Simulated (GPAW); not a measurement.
# VInO4 (Cmcm): the V K absorption edge

How does the V K edge of VInO4 (Cmcm) move when the bonds are compressed or stretched?

Method: X-ray absorption from dipole matrix elements to empty bands, plane-wave PAW LDA+U, in GPAW 26.7.0.

Most raw output is cut from this account.

## (1) The starting structure

The structure is orthorhombic, space group Cmcm (No. 63). Conventional cell: a = 5.765 Å, b = 8.542 Å, c = 6.592 Å, α = 90.00°, β = 90.00°, γ = 90.00°. Nearest to In lie 6 O at 2.16 Å. V has 4 O at 1.67 to 1.79 Å nearest. Nearest to O lie 1 V at 1.79 Å and 2 In at 2.16 Å. Nearest to O lie 1 V at 1.67 Å and 1 In at 2.16 Å. Farther neighbours and most contacts between anions are not listed.

As a file:

```cif
data_structure
_symmetry_space_group_name_H-M 'Cmcm'
_symmetry_Int_Tables_number 63
_cell_length_a 5.7650
_cell_length_b 8.5420
_cell_length_c 6.5920
_cell_angle_alpha 90.000
_cell_angle_beta 90.000
_cell_angle_gamma 90.000
_cell_volume 324.62
loop_
_atom_site_label
_atom_site_type_symbol
_atom_site_symmetry_multiplicity
_atom_site_Wyckoff_symbol
_atom_site_fract_x
_atom_site_fract_y
_atom_site_fract_z
_atom_site_occupancy
In1 In 4 a 0.00000 0.00000 0.50000 1
V1 V 4 c 0.50000 0.13742 0.75000 1
O1 O 8 g 0.24070 0.97870 0.25000 1
O2 O 8 f 0.50000 0.75030 0.45660 1
```

## (2) The field without a hole

A plain self-consistent run shows whether there is a gap and which moments survive; both decide the set-up of the core-hole run.

scf.py

```python
import numpy as np
from ase import Atoms
from ase.parallel import parprint, paropen
from gpaw import GPAW, PW, FermiDirac, Mixer, MixerDif, setup_paths
from gpaw.test import gen
setup_paths.insert(0, '.')
gen('V', name='nch1s', xcname='LDA', corehole=(1, 0, 0), write_xml=True)
from gpaw.mpi import world
world.barrier()

atoms = Atoms('In2V2O8',
    cell=[[2.8825, -4.271, 0],
     [2.8825, 4.271, 0],
     [0, 0, 6.592]],
    scaled_positions=[[0, 0, 0.5],
     [0, 0, 0],
     [0.36258, 0.63742, 0.75],
     [0.63742, 0.36258, 0.25],
     [0.262, 0.2194, 0.25],
     [0.738, 0.7806, 0.75],
     [0.2194, 0.262, 0.75],
     [0.7806, 0.738, 0.25],
     [0.7497, 0.2503, 0.4566],
     [0.2503, 0.7497, 0.9566],
     [0.2503, 0.7497, 0.5434],
     [0.7497, 0.2503, 0.0434]],
    magmoms=[0.0, 0.0, 2.0, -2.0, 0.0, 0.0, 0.0, 0.0, 0.0, 0.0, 0.0, 0.0],
    pbc=True)
atoms.calc = calc = GPAW(legacy_gpaw=True, mode=PW(500, force_complex_dtype=True), xc='LDA', setups={'V': ':d,4', 2: 'nch1s:d,4'},
    kpts={'size': (3, 3, 2), 'gamma': True}, occupations=FermiDirac(0.05),
    charge=0, mixer=MixerDif(0.05, 8, 50), maxiter=150,
    convergence={'density': 0.0001, 'eigenstates': 1e-6}, txt='scf.txt')
energy = atoms.get_potential_energy() + calc.get_reference_energy()
ef = calc.get_fermi_level()
out = dict(energy=energy, fermi=ef, forces=atoms.get_forces().tolist(), magmoms=atoms.get_magnetic_moments().tolist())
parprint(f'all-electron energy {energy:.4f} eV, Fermi level {ef:.4f} eV')
ev = np.array([[calc.get_eigenvalues(k, s) for k in range(len(calc.get_ibz_k_points()))] for s in range(calc.get_number_of_spins())])
out['homo'], out['lumo'], out['counts'] = ev[ev < ef].max(), ev[ev > ef].min(), sorted(set((ev < ef).sum((0, 2)).tolist()))
out['filled'] = (ev[:, 0] < ef).sum(1).tolist()
import json
with paropen('out.json', 'w') as f:
    json.dump(out, f)
```

Launch:

```console
$ OMP_NUM_THREADS=1 mpirun -n 4 gpaw python scf.py
```

Run time: 55 s. Hardware: 4 MPI ranks of Arm Neoverse V1, shared host; peak memory 0.35 GiB; 3.7 min of CPU time.

The mesh shows a gap of 3.25 eV, so the hole is first treated in a charged cell, without the excited electron.

## (3) Reference energy of the cell

The photon energy needs a difference of total energies, so the cell and mesh of the coming hole run are first run without a hole.

scf.py, as its differences from that of step 2:

```diff
@@ -29,3 +29,3 @@
 atoms.calc = calc = GPAW(legacy_gpaw=True, mode=PW(500, force_complex_dtype=True), xc='LDA', setups={'V': ':d,4', 2: 'nch1s:d,4'},
-    kpts={'size': (3, 3, 2), 'gamma': True}, occupations=FermiDirac(0.05),
+    kpts={'size': (3, 3, 3), 'gamma': True}, occupations=FermiDirac(0.02),
     charge=0, mixer=MixerDif(0.05, 8, 50), maxiter=150,
```

The job ended after 70 s (4 MPI ranks; peak memory 0.3 GiB).

Reference energy: -387513.290 eV with the cores included.

## (4) Spectrum with FCH, V atom 3

The holes are 5.2 Å apart. In GPAW the data set carries the hole's charge, so charge=0 means a charged cell and charge=-1 a neutral one. The excited electron is left out and a uniform background balances the charge. After the field has converged, empty bands are computed with the density fixed and the dipole matrix elements are summed.

The absorber has 2 O at 1.67 Å and 2 O at 1.79 Å (distorted tetrahedral, site symmetry m2m).

xas.py

```python
import numpy as np
from ase import Atoms
from ase.parallel import parprint, paropen
from gpaw import GPAW, PW, FermiDirac, Mixer, MixerDif, setup_paths
from gpaw.test import gen
setup_paths.insert(0, '.')
gen('V', name='fch1s', xcname='LDA', corehole=(1, 0, 1), write_xml=True)
from gpaw.mpi import world
world.barrier()

atoms = Atoms('In2V2O8',
    cell=[[2.8825, -4.271, 0],
     [2.8825, 4.271, 0],
     [0, 0, 6.592]],
    scaled_positions=[[0, 0, 0.5],
     [0, 0, 0],
     [0.36258, 0.63742, 0.75],
     [0.63742, 0.36258, 0.25],
     [0.262, 0.2194, 0.25],
     [0.738, 0.7806, 0.75],
     [0.2194, 0.262, 0.75],
     [0.7806, 0.738, 0.25],
     [0.7497, 0.2503, 0.4566],
     [0.2503, 0.7497, 0.9566],
     [0.2503, 0.7497, 0.5434],
     [0.7497, 0.2503, 0.0434]],
    magmoms=[0.0, 0.0, 2.0, -2.0, 0.0, 0.0, 0.0, 0.0, 0.0, 0.0, 0.0, 0.0],
    pbc=True)
atoms.calc = calc = GPAW(legacy_gpaw=True, mode=PW(500, force_complex_dtype=True), xc='LDA', setups={'V': ':d,4', 2: 'fch1s:d,4'},
    kpts={'size': (3, 3, 3), 'gamma': True}, occupations=FermiDirac(0.02),
    charge=0, mixer=MixerDif(0.05, 8, 50), maxiter=150,
    convergence={'density': 0.0001, 'eigenstates': 1e-6}, txt='scf.txt')
energy = atoms.get_potential_energy() + calc.get_reference_energy()
ef = calc.get_fermi_level()
out = dict(energy=energy, fermi=ef, forces=atoms.get_forces().tolist(), magmoms=atoms.get_magnetic_moments().tolist())
parprint(f'all-electron energy {energy:.4f} eV, Fermi level {ef:.4f} eV')
ev = np.array([[calc.get_eigenvalues(k, s) for k in range(len(calc.get_ibz_k_points()))] for s in range(calc.get_number_of_spins())])
out['homo'], out['lumo'], out['counts'] = ev[ev < ef].max(), ev[ev > ef].min(), sorted(set((ev < ef).sum((0, 2)).tolist()))
out['filled'] = (ev[:, 0] < ef).sum(1).tolist()

from ase.units import Ha
from gpaw.xas import dipole_matrix_elements
nb = int(calc.get_number_of_electrons() / 2) + 109
top, nb = nb, nb + 8 + nb // 12
nscf = calc.fixed_density(kpts={'size': (3, 3, 3), 'gamma': True}, nbands=nb,
    convergence={'bands': top, 'eigenstates': 5e-3}, maxiter=60, txt='nscf.txt')
cell = atoms.cell.array
ops = [cell.T @ U.T @ np.linalg.inv(cell.T) for U in nscf.wfs.kd.symmetry.op_scc]
filled = [50, 50]  # bands filled in the ground state, by spin
E = np.arange(-6, 34, 0.1)
fwhm = np.interp(E, [4, 25], [1.01, 3.5])
Y, X, zero, highest = 0, 0, 1e9, 1e9
for spin in range(nscf.get_number_of_spins()):
    wfs = nscf.wfs
    mine = wfs.bd.get_slice()  # this rank's bands
    A = dipole_matrix_elements(wfs.setups[2])
    eps = np.zeros((wfs.kd.nibzkpts, nb))
    d = np.zeros((3, A.shape[1], wfs.kd.nibzkpts, nb), complex)
    for kpt in wfs.kpt_u:
        if kpt.s == spin and 2 in kpt.P_ani:
            eps[kpt.k, mine] = kpt.eps_n * Ha
            d[:, :, kpt.k, mine] = (kpt.weight * wfs.nspins / 2) ** 0.5 * np.inner(A, kpt.P_ani[2])
    world.sum(eps)
    world.sum(d)
    T = np.einsum('amkn,bmkn->abkn', d, d.conj()).real
    T = sum(np.einsum('ai,ijkn,bj->abkn', R, T, R) for R in ops) / len(ops)
    empty = np.ones_like(eps, bool) & (np.arange(nb) >= filled[spin])
    zero, highest = min(zero, eps[empty].min()), min(highest, eps[:, top - 1].min())
    lines = [(eps, T, empty)] if spin == 0 else lines + [(eps, T, empty)]
for eps, T, empty in lines:
    f = np.einsum('aakn->akn', T).reshape(3, -1)
    x = eps.ravel() - zero
    w = np.interp(x, E, fwhm) / 2.35482
    g = np.exp(-0.5 * ((E[:, None] - x) / w) ** 2) / (w * (2 * np.pi) ** 0.5)
    Y = Y + (f * empty.ravel()) @ g.T
    X = X + (f * ~empty.ravel()) @ g.T
out.update(E=E.round(2).tolist(), xas=Y.tolist(), xes=X.tolist(), zero=zero, valid=highest - zero, nk=len(eps), nb=nb)
for i in range(0, len(E), 10):
    parprint(f'{E[i]:7.2f}', *(f'{v:10.3e}' for v in Y[:, i]))
import json
with paropen('out.json', 'w') as f:
    json.dump(out, f)
```

Launch:

```console
$ OMP_NUM_THREADS=1 mpirun -n 4 gpaw python xas.py
```

The job ended after 2.3 min (4 MPI ranks; peak memory 0.4 GiB).

The V K spectrum, V atom 3, full core hole (charged cell) (energy from the lowest empty level; intensity scaled to a mean of 1 over the first 20 eV; polarised curves are means over the symmetry-equivalent atoms):

```
E (eV)  isotropic  ε ∥ x  ε ∥ y  ε ∥ z
  -2.0       0.00   0.00   0.00   0.00
  -1.0       0.00   0.00   0.00   0.00
   0.0       0.11   0.11   0.16   0.06
   1.0       2.18   1.38   2.48   2.68
   2.0       1.82   0.59   1.35   3.52
   3.0       0.18   0.12   0.21   0.21
   4.0       0.11   0.10   0.11   0.12
   5.0       0.30   0.24   0.29   0.38
   6.0       0.17   0.13   0.07   0.30
   7.0       0.11   0.10   0.12   0.11
   8.0       0.32   0.26   0.37   0.32
   9.0       0.46   0.49   0.49   0.40
  10.0       0.51   0.51   0.65   0.36
  11.0       0.70   0.78   0.87   0.46
  12.0       0.71   0.85   0.81   0.48
  13.0       0.93   1.27   1.03   0.48
  14.0       1.24   1.67   1.31   0.73
  15.0       1.24   1.29   1.43   1.00
  16.0       1.35   1.18   1.53   1.35
  17.0       1.71   1.67   1.58   1.89
  18.0       2.09   2.23   1.80   2.25
  19.0       2.42   2.87   2.35   2.06
  20.0       2.51   3.31   2.63   1.59
  21.0       2.27   3.18   2.33   1.29
  22.0       1.92   2.63   1.84   1.28
  23.0       1.66   2.05   1.53   1.40
  24.0       1.50   1.61   1.42   1.48
  25.0       1.43   1.30   1.43   1.55
  26.0       1.45   1.16   1.49   1.71
  27.0       1.51   1.17   1.54   1.82
  28.0       1.51   1.25   1.52   1.75
  29.0       1.48   1.40   1.46   1.58
  30.0       1.49   1.59   1.44   1.46
  31.0       1.57   1.78   1.50   1.42
  32.0       1.68   1.92   1.64   1.49
```

Main maxima below 30 eV (height): 1.5 eV (3.49), 5.2 eV (0.32) and 19.7 eV (2.52). A K edge sees empty p states, which here mix into the lowest empty bands, so that weight starts at the zero.

The hole costs E(hole) − E(ground) = 5444.72 eV, and the lowest empty level of the hole cell on the spectrum's mesh lies at 3.54 eV, which puts the zero at 5448.25 eV. The tabulated edge of the element is 5465 eV. The functional and the charged cell's background leave an error in such absolute values: in the free atom LDA prices this hole 14.0 eV below PBE (computed apart), and PBE is itself good to a few eV.

## (5) Reference energy of the cell

The cell changes for the next run, so it gets a reference energy of its own.

The cell differs from the one that the last finished run ended in (a 5.153 → 4.993 Å, b 5.153 → 4.993 Å, c 6.592 → 6.388 Å).

scf.py, as its differences from that of step 3:

```diff
@@ -11,5 +11,5 @@
 atoms = Atoms('In2V2O8',
-    cell=[[2.8825, -4.271, 0],
-     [2.8825, 4.271, 0],
-     [0, 0, 6.592]],
+    cell=[[2.7932927, -4.13882155, 0],
+     [2.7932927, 4.13882155, 0],
+     [0, 0, 6.3879915]],
     scaled_positions=[[0, 0, 0.5],
```

Launch:

```console
$ OMP_NUM_THREADS=1 mpirun -n 4 gpaw python scf.py
```

It took 86 s on 4 MPI ranks; peak memory 0.3 GiB.

Reference energy: -387513.087 eV with the cores included.

## (6) Spectrum with FCH, V atom 3

Shorter bonds are expected to push antibonding states and scattering resonances up, and longer ones down; the cell is scaled to test that.

Changed against the first core-hole run: volume scale from 1 to 0.91.

xas.py, as its differences from that of step 4:

```diff
@@ -11,5 +11,5 @@
 atoms = Atoms('In2V2O8',
-    cell=[[2.8825, -4.271, 0],
-     [2.8825, 4.271, 0],
-     [0, 0, 6.592]],
+    cell=[[2.7932927, -4.13882155, 0],
+     [2.7932927, 4.13882155, 0],
+     [0, 0, 6.3879915]],
     scaled_positions=[[0, 0, 0.5],
@@ -42,5 +42,5 @@
 from gpaw.xas import dipole_matrix_elements
-nb = int(calc.get_number_of_electrons() / 2) + 109
+nb = int(calc.get_number_of_electrons() / 2) + 101
 top, nb = nb, nb + 8 + nb // 12
-nscf = calc.fixed_density(kpts={'size': (3, 3, 3), 'gamma': True}, nbands=nb,
+nscf = calc.fixed_density(kpts={'size': (4, 4, 3), 'gamma': True}, nbands=nb,
     convergence={'bands': top, 'eigenstates': 5e-3}, maxiter=60, txt='nscf.txt')
```

Launch:

```console
$ OMP_NUM_THREADS=1 mpirun -n 4 gpaw python xas.py
```

The job ended after 2.6 min (4 MPI ranks; peak memory 0.55 GiB).

```
E (eV)  first run  this run
  -2.0       0.00      0.00
  -1.0       0.00      0.00
   0.0       0.11      0.10
   1.0       2.18      1.96
   2.0       1.82      3.54
   3.0       0.18      0.21
   4.0       0.11      0.11
   5.0       0.30      0.19
   6.0       0.17      0.36
   7.0       0.11      0.15
   8.0       0.32      0.23
   9.0       0.46      0.43
  10.0       0.51      0.48
  11.0       0.70      0.60
  12.0       0.71      0.68
  13.0       0.93      0.78
  14.0       1.24      1.06
  15.0       1.24      1.15
  16.0       1.35      1.18
  17.0       1.71      1.48
  18.0       2.09      1.88
  19.0       2.42      2.23
  20.0       2.51      2.56
  21.0       2.27      2.67
  22.0       1.92      2.41
  23.0       1.66      2.02
  24.0       1.50      1.74
  25.0       1.43      1.59
  26.0       1.45      1.53
  27.0       1.51      1.51
  28.0       1.51      1.54
  29.0       1.48      1.55
  30.0       1.49      1.54
  31.0       1.57      1.54
  32.0       1.68      1.61
```

This run also has another mesh (4×4×3 against 3×3×3), so part of the 22 % r.m.s. difference comes from the mesh. The highest intensity below 24 eV goes from 1.5 eV (3.49) to 1.7 eV (4.61).

The photon energy of the zero moves by -0.21 eV.

## (7) Cell without a hole, the energy reference

The cell differs from the one that the last finished run ended in (a 4.993 → 5.048 Å, b 4.993 → 5.048 Å, c 6.388 → 6.457 Å).

scf.py, as its differences from that of step 5:

```diff
@@ -11,5 +11,5 @@
 atoms = Atoms('In2V2O8',
-    cell=[[2.7932927, -4.13882155, 0],
-     [2.7932927, 4.13882155, 0],
-     [0, 0, 6.3879915]],
+    cell=[[2.82365696, -4.18381227, 0],
+     [2.82365696, 4.18381227, 0],
+     [0, 0, 6.45743163]],
     scaled_positions=[[0, 0, 0.5],
```

Launch:

```console
$ OMP_NUM_THREADS=1 mpirun -n 4 gpaw python scf.py
```

Elapsed: 66 s, on 4 MPI ranks; peak memory 0.3 GiB.

Reference energy: -387513.339 eV with the cores included.

## (8) Spectrum with FCH, V atom 3

Changed against the first core-hole run: volume scale from 1 to 0.94.

xas.py, as its differences from that of step 6:

```diff
@@ -11,5 +11,5 @@
 atoms = Atoms('In2V2O8',
-    cell=[[2.7932927, -4.13882155, 0],
-     [2.7932927, 4.13882155, 0],
-     [0, 0, 6.3879915]],
+    cell=[[2.82365696, -4.18381227, 0],
+     [2.82365696, 4.18381227, 0],
+     [0, 0, 6.45743163]],
     scaled_positions=[[0, 0, 0.5],
@@ -42,5 +42,5 @@
 from gpaw.xas import dipole_matrix_elements
-nb = int(calc.get_number_of_electrons() / 2) + 101
+nb = int(calc.get_number_of_electrons() / 2) + 104
 top, nb = nb, nb + 8 + nb // 12
-nscf = calc.fixed_density(kpts={'size': (4, 4, 3), 'gamma': True}, nbands=nb,
+nscf = calc.fixed_density(kpts={'size': (3, 3, 3), 'gamma': True}, nbands=nb,
     convergence={'bands': top, 'eigenstates': 5e-3}, maxiter=60, txt='nscf.txt')
```

Launch:

```console
$ OMP_NUM_THREADS=1 mpirun -n 4 gpaw python xas.py
```

Elapsed: 2.2 min, on 4 MPI ranks; peak memory 0.4 GiB; 8.7 min of CPU time.

```
E (eV)  first run  this run
  -2.0       0.00      0.00
  -1.0       0.00      0.00
   0.0       0.11      0.10
   1.0       2.18      2.07
   2.0       1.82      2.86
   3.0       0.18      0.19
   4.0       0.11      0.10
   5.0       0.30      0.23
   6.0       0.17      0.31
   7.0       0.11      0.11
   8.0       0.32      0.26
   9.0       0.46      0.45
  10.0       0.51      0.48
  11.0       0.70      0.65
  12.0       0.71      0.68
  13.0       0.93      0.81
  14.0       1.24      1.13
  15.0       1.24      1.20
  16.0       1.35      1.24
  17.0       1.71      1.55
  18.0       2.09      1.94
  19.0       2.42      2.32
  20.0       2.51      2.61
  21.0       2.27      2.56
  22.0       1.92      2.23
  23.0       1.66      1.88
  24.0       1.50      1.63
  25.0       1.43      1.50
  26.0       1.45      1.47
  27.0       1.51      1.53
  28.0       1.51      1.57
  29.0       1.48      1.55
  30.0       1.49      1.51
  31.0       1.57      1.53
  32.0       1.68      1.61
```

The scaled spectrum changes by 14 % r.m.s. The highest intensity below 24 eV goes from 1.5 eV (3.49) to 1.6 eV (4.20).

The photon energy of the zero moves by -0.13 eV.

## (9) Cell without a hole, the energy reference

The cell differs from the one that the last finished run ended in (a 5.048 → 5.101 Å, b 5.048 → 5.101 Å, c 6.457 → 6.525 Å).

scf.py, as its differences from that of step 7:

```diff
@@ -11,5 +11,5 @@
 atoms = Atoms('In2V2O8',
-    cell=[[2.82365696, -4.18381227, 0],
-     [2.82365696, 4.18381227, 0],
-     [0, 0, 6.45743163]],
+    cell=[[2.85338185, -4.22785564, 0],
+     [2.85338185, 4.22785564, 0],
+     [0, 0, 6.52540959]],
     scaled_positions=[[0, 0, 0.5],
```

Launch:

```console
$ OMP_NUM_THREADS=1 mpirun -n 4 gpaw python scf.py
```

It took 57 s on 4 MPI ranks; peak memory 0.28 GiB; 3.8 min of CPU time.

Reference energy: -387513.406 eV with the cores included.

[end of part 1 of 2]

[Logs are printed without paths, hosts, clocks, repeated set-up lines and the standing remarks that a program may print on its own settings, such as how far it seeks lower states.]

[Hosts, paths, dates, database ids (printed as entryN), source tags and the programs' standing remarks are cut or masked in the printed files.]

[Lists of maxima count a maximum above −3 eV only where it reaches 4 % of the highest in the window and stands out from its surroundings by 2 % of it (1.5 % where it reaches 55 %); shoulders and weaker maxima are passed over, and of the rest the first, up to two pre-edge ones and the few strongest are named.]
